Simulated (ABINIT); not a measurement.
# A GW chain in ABINIT: MgO (P6_3mc), part 2 of 3

How does a plane-wave GW calculation on MgO (P6_3mc) run from the first input to the gap?

ABINIT 10.8.3; LDA and many-body steps on it, plane waves. Known limits of the many-body steps: not at the basis limit; coarse k mesh.

So far. Step 2 (Ground state): The gap is direct, at Γ.

## Step 3: Bands along the symmetry lines

Level of this step: DFT, LDA, plane waves, norm-conserving pseudopotentials (ABINIT).

Levels along a band path, at the cheap level, show where the edges lie and whether the meshes to come will hold them.

run.abi

```
acell 3*1.0 Angstrom
rprim 
  3.307786986490 0.000000000027 0.000000000000
  -1.653893493269 2.864627560595 0.000000000000
  0.000000000000 0.000000000000 4.982881670000
ntypat 2
znucl 12 8
natom 4
typat 1 1 2 2
xred 
  0.333333333333 0.666666666667 0.002159740000
  0.666666666667 0.333333333333 0.502159740000
  0.333333333333 0.666666666667 0.402440260000
  0.666666666667 0.333333333333 0.902440260000
pp_dirpath "pseudos"
pseudos "Mg.upf, O.upf"
ecut 38
iscf -2
irdden 1
kptopt 0
nkpt 75
kpt 
  0.00000000 0.00000000 0.00000000
  0.06250000 0.00000000 0.00000000
  0.12500000 0.00000000 0.00000000
  0.18750000 0.00000000 0.00000000
  0.25000000 0.00000000 0.00000000
  0.31250000 0.00000000 0.00000000
  0.37500000 0.00000000 0.00000000
  0.43750000 0.00000000 0.00000000
  0.50000000 0.00000000 0.00000000
  0.47916667 0.04166667 0.00000000
  0.45833333 0.08333333 0.00000000
  0.43750000 0.12500000 0.00000000
  0.41666666 0.16666666 0.00000000
  0.39583333 0.20833333 0.00000000
  0.37500000 0.25000000 0.00000000
  0.35416666 0.29166666 0.00000000
  0.33333333 0.33333333 0.00000000
  0.29166666 0.29166666 0.00000000
  0.25000000 0.25000000 0.00000000
  0.20833333 0.20833333 0.00000000
  0.16666666 0.16666666 0.00000000
  0.12500000 0.12500000 0.00000000
  0.08333333 0.08333333 0.00000000
  0.04166667 0.04166667 0.00000000
  0.00000000 0.00000000 0.00000000
  0.00000000 0.00000000 0.06250000
  0.00000000 0.00000000 0.12500000
  0.00000000 0.00000000 0.18750000
  0.00000000 0.00000000 0.25000000
  0.00000000 0.00000000 0.31250000
  0.00000000 0.00000000 0.37500000
  0.00000000 0.00000000 0.43750000
  0.00000000 0.00000000 0.50000000
  0.06250000 0.00000000 0.50000000
  0.12500000 0.00000000 0.50000000
  0.18750000 0.00000000 0.50000000
  0.25000000 0.00000000 0.50000000
  0.31250000 0.00000000 0.50000000
  0.37500000 0.00000000 0.50000000
  0.43750000 0.00000000 0.50000000
  0.50000000 0.00000000 0.50000000
  0.47916667 0.04166667 0.50000000
  0.45833333 0.08333333 0.50000000
  0.43750000 0.12500000 0.50000000
  0.41666666 0.16666666 0.50000000
  0.39583333 0.20833333 0.50000000
  0.37500000 0.25000000 0.50000000
  0.35416666 0.29166666 0.50000000
  0.33333333 0.33333333 0.50000000
  0.29166666 0.29166666 0.50000000
  0.25000000 0.25000000 0.50000000
  0.20833333 0.20833333 0.50000000
  0.16666666 0.16666666 0.50000000
  0.12500000 0.12500000 0.50000000
  0.08333333 0.08333333 0.50000000
  0.04166667 0.04166667 0.50000000
  0.00000000 0.00000000 0.50000000
  0.50000000 0.00000000 0.50000000
  0.50000000 0.00000000 0.43750000
  0.50000000 0.00000000 0.37500000
  0.50000000 0.00000000 0.31250000
  0.50000000 0.00000000 0.25000000
  0.50000000 0.00000000 0.18750000
  0.50000000 0.00000000 0.12500000
  0.50000000 0.00000000 0.06250000
  0.50000000 -0.00000000 0.00000000
  0.33333333 0.33333333 0.50000000
  0.33333333 0.33333333 0.43750000
  0.33333333 0.33333333 0.37500000
  0.33333333 0.33333333 0.31250000
  0.33333333 0.33333333 0.25000000
  0.33333333 0.33333333 0.18750000
  0.33333333 0.33333333 0.12500000
  0.33333333 0.33333333 0.06250000
  0.33333333 0.33333333 0.00000000
istwfk *1
nband 27
nbdbuf 6
tolwfr 1e-07
nstep 50
prtwf 0
prtvol 0
indata_prefix "in"
outdata_prefix "out"
tmpdata_prefix "tmp"
```

The run is started by

```console
$ OMP_NUM_THREADS=1 mpirun -n 8 abinit run.abi > log
```

Numbers of over 12 decimals in the logs are rounded to 6 here.

Log:

```text
.Version 10.8.3 of ABINIT. v10.8.2 released Aug 2026.

 Symmetries : space group P6_3 m c (#186); Bravais hP (primitive hexag.)
[... echo of the input left out ...]
== DATASET  1 ==================================================================
-   mpi_nproc: 8, omp_nthreads: 1 (-1 if OMP is not activated)

--- !DatasetInfo
iteration_state: {dtset: 1, }
dimensions: {natom: 4, nkpt: 75, mband: 27, nsppol: 1, nspinor: 1, nspden: 1, mpw: 3594, }
cutoff_energies: {ecut:  38.0, pawecutdg:  -1.0, }
electrons: {nelect:   3.20000000E+01, charge:   0.00000000E+00, occopt:   1.00000000E+00, tsmear:   1.00000000E-02, }

 Real(R)+Recip(G) space primitive vectors, cartesian coordinates (Bohr,Bohr^-1):
 R(1)=  6.2508115  0.0000000  0.0000000  G(1)=  0.1599792  0.0923641  0.0000000
 R(2)= -3.1254057  5.4133615  0.0000000  G(2)=  0.0000000  0.1847281  0.0000000
 R(3)=  0.0000000  0.0000000  9.4162817  G(3)=  0.0000000  0.0000000  0.1061990
 Unit cell volume ucvol=  3.1862722E+02 bohr^3
 Angles (23,13,12)=  9.00000000E+01  9.00000000E+01  1.20000000E+02 degrees

 getcut: wavevector=  0.0000  0.0000  0.0000  ngfft=  36  36  54
         ecut(hartree)=     38.000   => boxcut(ratio)=   2.06660

--- Pseudopotential description ------------------------------------------------
- Mg Generated using ONCVPSP code by D. R. Hamann
- 12.00000  10.00000  180309                  znucl, zion, pspdat
12 -1012 1 -1 1510                            pspcod,pspxc,lmax,lloc,mmax
     nproj     2     2     0
  pspatm : epsatm=    9.23542517
         --- l  ekb(1:nproj) -->
             0    2.239033   -0.828749
             1   -6.545315   -2.523783
 pspatm: atomic psp has been read  and splines computed

- O Generated using ONCVPSP code by D. R. Hamann
-  8.00000   6.00000  201201                  znucl, zion, pspdat
12 -1012 2 -1 926                             pspcod,pspxc,lmax,lloc,mmax
     nproj     2     2     1
  pspatm : epsatm=    6.27558587
         --- l  ekb(1:nproj) -->
             0    6.026028    0.816167
[...]
2   -1.033686
 pspatm: atomic psp has been read  and splines computed

--------------------------------------------------------------------------------

================================================================================
 prteigrs : about to open file out_EIG
 Non-SCF case, kpt    1 (  0.00000  0.00000  0.00000), residuals and eigenvalues=
  9.10E-08  7.87E-08  8.83E-09  3.23E-08  8.89E-09  5.60E-08  1.13E-08  3.69E-08
  7.84E-08  2.51E-08  1.11E-08  2.60E-08  4.35E-08  1.10E-08  4.75E-08  3.28E-08
  3.87E-08  3.53E-08  8.27E-08  1.74E-08  2.85E-08  5.73E-08  4.07E-08  6.02E-07
[...]
-2.5396E+00 -2.5394E+00 -1.3452E+00 -1.3434E+00 -1.3431E+00 -1.3431E+00
 -1.3427E+00 -1.3427E+00 -5.1235E-01 -4.8025E-01 -4.9235E-02  4.3958E-02
  4.3958E-02  5.6670E-02  5.6670E-02  7.3064E-02  1.9725E-01  3.7936E-01
[...]
Non-SCF case, kpt    3 (  0.12500  0.00000  0.00000), residuals and eigenvalues=
[...]
Non-SCF case, kpt   74 (  0.33333  0.33333  0.06250), residuals and eigenvalues=
[...]
Non-SCF case, kpt   75 (  0.33333  0.33333  0.00000), residuals and eigenvalues=
[...]
-4.8321E-05  2.4929E-02  2.7632E-02  2.7633E-02  3.7140E-01  3.7434E-01
  4.3915E-01  4.3915E-01  5.4861E-01  5.4861E-01  5.4944E-01  6.8507E-01
[...]
--- !ResultsGS
iteration_state: {dtset: 1, }
comment   : Summary of ground state results
lattice_vectors:
- [  6.2508115,   0.0000000,   0.0000000, ]
- [ -3.1254057,   5.4133615,   0.0000000, ]
- [  0.0000000,   0.0000000,   9.4162817, ]
lattice_lengths: [   6.25081,    6.25081,    9.41628, ]
lattice_angles: [ 90.000,  90.000, 120.000, ] # degrees, (23, 13, 12)
lattice_volume:   3.1862722E+02
convergence: {deltae:  0.000E+00, res2:  0.000E+00, residm:  9.971E-08, diffor:  0.000E+00, }
etotal    :  -1.51813250E+02
entropy   :   0.00000000E+00
fermie    :   7.30644150E-02
cartesian_stress_tensor: null
pressure_GPa: null
xred      :
- [  3.3333E-01,   6.6667E-01,   2.1597E-03, Mg]
- [  6.6667E-01,   3.3333E-01,   5.0216E-01, Mg]
- [  3.3333E-01,   6.6667E-01,   4.0244E-01,  O]
- [  6.6667E-01,   3.3333E-01,   9.0244E-01,  O]
cartesian_forces: null
force_length_stats: {min: null, max: null, mean: null, }

 Integrated electronic density in atomic spheres:
 ------------------------------------------------
 Atom  Sphere_radius  Integrated_density
[...]
================================================================================

 ----iterations are completed or convergence reached----

 Mean square residual over all n,k,spin=   39.725E-09; max=  99.706E-09
 reduced coordinates (array xred) for    4 atoms
[...]
cartesian coordinates (angstrom) at end:
    1     -1.6e-11     1.909752     0.010762
    2      1.653893     0.954876     2.502203
    3     -1.6e-11     1.909752     2.005312
    4      1.653893     0.954876     4.496753
 length scales=  1.889726125908  1.889726125908  1.889726125908 bohr
              =  1.000000000000  1.000000000000  1.000000000000 angstroms
 prteigrs : about to open file out_EIG
 Eigenvalues (hartree) for nkpt=  75  k points:
 kpt#   1, nband= 27, wtk=  1.00000, kpt=  0.0000  0.0000  0.0000 (reduced coord)
[...]
kpt#   2, nband= 27, wtk=  1.00000, kpt=  0.0625  0.0000  0.0000 (reduced coord)
[...]
kpt#   3, nband= 27, wtk=  1.00000, kpt=  0.1250  0.0000  0.0000 (reduced coord)
[...]
kpt#  74, nband= 27, wtk=  1.00000, kpt=  0.3333  0.3333  0.0625 (reduced coord)
[...]
0.68710    0.84129    0.90503
 kpt#  75, nband= 27, wtk=  1.00000, kpt=  0.3333  0.3333  0.0000 (reduced coord)
[...]
-0.47967   -0.47967   -0.03036   -0.00005   -0.00005    0.02493    0.02763    0.02763
   0.37140    0.37434    0.43915    0.43915    0.54861    0.54861    0.54944    0.68507
   0.68507    0.84708    0.90856

== END DATASET(S) ==============================================================
================================================================================

 -outvars: echo values of variables after computation  --------
            nband          27
             nkpt          75
          spgroup         186
 [... the other variables as echoed above ...]

 Calculation completed.
```

The job ended after 9.4 s (8 MPI ranks of Arm Neoverse V2, shared host; peak memory 0.59 GiB).

This step gave:

| Item | Value |
| --- | --- |
| gap | 3.379 eV |
| k of the valence top | 0, 0, 0 |
| k of the conduction bottom | 0, 0, 0 |
| least direct gap | 3.379 eV |

The gap is 3.379 eV, as in the run before at this level.

Electronic bands along the path, in eV, zero at the top of the highest filled band:

```csv
point,band 13,band 14,band 15,band 16,band 17,band 18,band 19,band 20
Γ,-0.79,-0.45,-0.45,0.00,3.38,8.33,10.16,13.87
halfway,-1.52,-1.10,-0.46,-0.25,5.46,9.14,9.85,11.00
M,-1.79,-1.33,-0.85,-0.52,7.60,7.93,9.06,10.56
halfway,-1.73,-1.58,-0.94,-0.87,7.87,8.16,9.25,10.51
K,-1.99,-1.31,-1.24,-1.24,8.12,8.20,9.96,9.96
halfway,-1.83,-1.08,-0.65,-0.33,5.95,9.01,10.24,10.51
Γ,-0.79,-0.45,-0.45,0.00,3.38,8.33,10.16,13.87
halfway,-0.74,-0.74,-0.50,-0.50,4.27,7.43,11.13,13.92
A,-0.62,-0.62,-0.62,-0.62,5.87,5.87,12.99,12.99
halfway,-0.82,-0.82,-0.79,-0.79,6.78,6.78,11.37,11.37
L,-0.95,-0.95,-0.73,-0.73,7.21,7.21,10.62,10.62
halfway,-1.56,-1.56,-0.48,-0.48,7.68,7.68,10.32,10.32
H,-2.15,-2.15,-0.39,-0.39,8.31,8.31,9.75,9.75
halfway,-1.09,-1.09,-0.65,-0.65,7.02,7.02,11.12,11.12
A,-0.62,-0.62,-0.62,-0.62,5.87,5.87,12.99,12.99
jump to L,-0.95,-0.95,-0.73,-0.73,7.21,7.21,10.62,10.62
halfway,-1.37,-1.22,-0.66,-0.59,7.30,7.50,9.98,10.64
M,-1.79,-1.33,-0.85,-0.52,7.60,7.93,9.06,10.56
jump to H,-2.15,-2.15,-0.39,-0.39,8.31,8.31,9.75,9.75
halfway,-2.43,-1.58,-0.73,-0.73,8.19,8.29,9.86,9.86
K,-1.99,-1.31,-1.24,-1.24,8.12,8.20,9.96,9.96
```

The electronic bands as a text plot (rows in eV, shown from -8.0 to 9.4 only):

```
    9.0 | +++++++++     +++++                               +
    8.3 |+    ++ +++++++     +++              +++            ++++
    7.6 |      ++++    +        +         ++++   ++     +++++
    6.8 |     +         +        +   +++++         ++   ++
    6.1 |    +           +        +++                +++
    5.4 |   +             +      +
    4.7 |  +
    3.9 | +                +++ ++
    3.2 |+                    +
    2.5 |
    1.8 |
    1.1 |
    0.3 |*                   **
   -0.4 |**********    ***************   **********************
   -1.1 |*************************   ********     ****  *****  **
   -1.8 |  ****************       ***        *****    **   **** *
   -2.6 |   *** **  *******      *   ***     *********   ********
   -3.3 |***   *****       ******       *****           *****
   -4.0 |
   -4.7 |
   -5.5 |
   -6.2 |
   -6.9 |
   -7.6 |
         Γ      M    K        Γ   A       L    H       A|L M|H  K
```

## Step 4: Empty states on the mesh, 3×3×4 mesh, 251 bands

The sums over transitions need many empty states on a uniform mesh; this step solves for them.

run.abi

```
acell 3*1.0 Angstrom
rprim 
  3.307786986490 0.000000000027 0.000000000000
  -1.653893493269 2.864627560595 0.000000000000
  0.000000000000 0.000000000000 4.982881670000
ntypat 2
znucl 12 8
natom 4
typat 1 1 2 2
xred 
  0.333333333333 0.666666666667 0.002159740000
  0.666666666667 0.333333333333 0.502159740000
  0.333333333333 0.666666666667 0.402440260000
  0.666666666667 0.333333333333 0.902440260000
pp_dirpath "pseudos"
pseudos "Mg.upf, O.upf"
ecut 38
ngkpt 3 3 4
nshiftk 1
shiftk 0 0 0
kptopt 1
chksymbreak 0
irdden 1
istwfk *1
nband 251
prtvol 0
optdriver 6
gwr_task "HDIAGO"
paral_kgb 0
occopt 1
indata_prefix "in"
outdata_prefix "out"
tmpdata_prefix "tmp"
```

Log:

```text
[banner, memory and clock lines left out]
.Version 10.8.3 of ABINIT. v10.8.2 released Aug 2026.

 Symmetries : space group P6_3 m c (#186); Bravais hP (primitive hexag.)
[... echo of the input left out ...]
== DATASET  1 ==================================================================
-   mpi_nproc: 8, omp_nthreads: 1 (-1 if OMP is not activated)

--- !DatasetInfo
iteration_state: {dtset: 1, }
dimensions: {natom: 4, nkpt: 9, mband: 251, nsppol: 1, nspinor: 1, nspden: 1, mpw: 3588, }
cutoff_energies: {ecut:  38.0, pawecutdg:  -1.0, }
electrons: {nelect:   3.20000000E+01, charge:   0.00000000E+00, occopt:   1.00000000E+00, tsmear:   1.00000000E-02, }

.Using double precision arithmetic; gwpc =  8

- Reading GS density from: in_DEN

--- Pseudopotential description ------------------------------------------------
- Mg Generated using ONCVPSP code by D. R. Hamann
- 12.00000  10.00000  180309                  znucl, zion, pspdat
12 -1012 1 -1 1510                            pspcod,pspxc,lmax,lloc,mmax
     nproj     2     2     0
  pspatm : epsatm=    9.23542517
         --- l  ekb(1:nproj) -->
             0    2.239033   -0.828749
             1   -6.545315   -2.523783
 pspatm: atomic psp has been read  and splines computed

- O Generated using ONCVPSP code by D. R. Hamann
-  8.00000   6.00000  201201                  znucl, zion, pspdat
12 -1012 2 -1 926                             pspcod,pspxc,lmax,lloc,mmax
     nproj     2     2     1
  pspatm : epsatm=    6.27558587
         --- l  ekb(1:nproj) -->
             0    6.026028    0.816167
             1   -4.798959   -1.172522
             2   -1.033686
 pspatm: atomic psp has been read  and splines computed

   9.92704707E+02                                ecore*ucvol(ha*bohr**3)

 Total charge density [el/Bohr^3]
)     Maximum=    3.3707E+00  at reduced coord.    0.7222    0.3889    0.5185
)     Minimum=    3.4395E-03  at reduced coord.    0.0000    0.0000    0.1667
   Integrated=    3.2000E+01

 === KS gaps after direct diagonalization ===
 Direct band gap semiconductor
 Fundamental gap:     3.379 (eV)
   VBM:     1.988 (eV) at k: [ 0.0000E+00,  0.0000E+00,  0.0000E+00]
   CBM:     5.367 (eV) at k: [ 0.0000E+00,  0.0000E+00,  0.0000E+00]
 Direct gap:         3.379 (eV) at k: [ 0.0000E+00,  0.0000E+00,  0.0000E+00]

== END DATASET(S) ==============================================================

 -outvars: echo values of variables after computation  --------
           etotal      0.0000000000E+00
            nband         251
             nkpt           9
          spgroup         186
 [... the other variables as echoed above ...]

 Calculation completed.
```

It took 52 s on 8 MPI ranks; peak memory 5.9 GiB; 6.9 min of CPU time.

Numbers from this step:

```yaml
gap: 3.379 eV
k_of_the_valence_top: 0, 0, 0
k_of_the_conduction_bottom: 0, 0, 0
least_direct_gap: 3.379 eV
k_points_computed: 9
lowest_point_of_the_top_converged_band_above_the_valence_top: 154.3283 eV
```

On this mesh the gap is 3.379 eV.

## Step 5: Screening, 3×3×4 mesh, 243 bands, screening to 244.9 eV

The RPA dielectric matrix is built and inverted for each q.

This step: RPA screening on LDA, plane waves, norm-conserving pseudopotentials.

Edit run.abi of step 4 so:

```diff
@@ -22,10 +22,11 @@
 chksymbreak 0
-irdden 1
 istwfk *1
-nband 251
-prtvol 0
-optdriver 6
-gwr_task "HDIAGO"
-paral_kgb 0
 occopt 1
+irdwfk 1
+optdriver 3
+nband 243
+ecuteps 9
+inclvkb 2
+awtr 1
+symchi 1
 indata_prefix "in"
```

Log:

```text
.Version 10.8.3 of ABINIT. v10.8.2 released Aug 2026.

 Symmetries : space group P6_3 m c (#186); Bravais hP (primitive hexag.)
[... echo of the input left out ...]
== DATASET  1 ==================================================================
-   mpi_nproc: 8, omp_nthreads: 1 (-1 if OMP is not activated)

--- !DatasetInfo
iteration_state: {dtset: 1, }
dimensions: {natom: 4, nkpt: 9, mband: 243, nsppol: 1, nspinor: 1, nspden: 1, mpw: 3588, }
cutoff_energies: {ecut:  38.0, pawecutdg:  -1.0, }
electrons: {nelect:   3.20000000E+01, charge:   0.00000000E+00, occopt:   1.00000000E+00, tsmear:   1.00000000E-02, }

 SCREENING: Calculation of the susceptibility and dielectric matrices

 Based on a program developped by R.W. Godby, V. Olevano, G. Onida, and L. Reining.
 Incorporated in ABINIT by V. Olevano, G.-M. Rignanese, and M. Torrent.
.Using double precision arithmetic ; gwpc =  8

[... cell and pseudopotentials left out ...]
--------------------------------------------------------------------------------

 ==== K-mesh for the wavefunctions ====
 Number of points in the irreducible wedge :     9
[... list of points left out ...]
 Together with 12 symmetry operations and time-reversal symmetry
 yields    36 points in the full Brillouin Zone.

 ==== Q-mesh for the screening function ====
 Number of points in the irreducible wedge :     9
[... list of points left out ...]
 Together with 12 symmetry operations and time-reversal symmetry
 yields    36 points in the full Brillouin Zone.

 setmesh: FFT mesh size selected  =    24x   24x   40
          total number of points  =        23040

 vcoul_init : cutoff-mode = AUXILIARY_FUNCTION
 q-points for optical limit:   1
     1)      0.000010    0.000020    0.000030

- screening: taking advantage of time-reversal symmetry
- Maximum band index for partially occupied states nbvw = 16
- Remaining bands to be divided among processors   nbcw = 227
- Number of bands treated by each node ~28

 Number of electrons calculated from density =   32.0000; Expected =   32.0000
 average of density, n =  0.100431
 r_s =    1.3346
 omega_plasma =   30.5696 [eV]

 calculating chi0 at frequencies [eV] :
  1    0.000000E+00    0.000000E+00
  2    0.000000E+00    3.056956E+01

--------------------------------------------------------------------------------
  q-point number  1        q = ( 0.000000, 0.000000, 0.000000) [r.l.u.]
--------------------------------------------------------------------------------
[... chi0 elements left out ...]
 For q-point:  0.000010 0.000020 0.000030
  dielectric constant =   3.0819
  dielectric constant without local fields =   3.3361

  Average fulfillment of the sum rule on Im[epsilon] for q-point    1 :     77.94  [%]
[... wings left out ...]
  q-point number  2        q = ( 0.333333, 0.000000, 0.000000) [r.l.u.]
--------------------------------------------------------------------------------
[... chi0 elements left out ...]
  Average fulfillment of the sum rule on Im[epsilon] for q-point    2 :     81.90  [%]

 [... 7 further q-points ...]
```

The job ended after 51 s (8 MPI ranks; peak memory 2 GiB; 6.8 min of CPU time).

This step gave:

- ε∞ with local fields, on this mesh, along the program's q direction: 3.082
- the same without local fields: 3.336
- plasma frequency: 30.57 eV
- plane waves in the screening matrix: 439

Local fields lower ε∞ by 8 %. On a Γ-centred mesh this coarse the value itself is usually too large, while a short band sum pulls it down.

(Part 2 of 3 ends here.)

[Paths, hosts, dates, memory and timing lines, banners, echoed tables and standing remarks are left out of the program output.]

[Logs are printed without paths, hosts, clocks, repeated set-up lines and the standing remarks that a program may print on its own settings, such as how far it seeks lower states.]

[Runs of the session that timed out or met a known fault of the program may be left out.]

[Hosts, paths, dates, database ids (printed as entryN), source tags and the programs' standing remarks are cut or masked in the printed files.]

[G0W0 gaps are taken among the corrected bands and points alone; a level outside them can change the order at an edge.]

[Where the unnamed code stands beside ABINIT at settings called matched, ABINIT's density can come from a denser mesh and the files from another edition; pairs whose starting gaps differed by over 0.03 eV were left out, so agreement reads better than it is.]
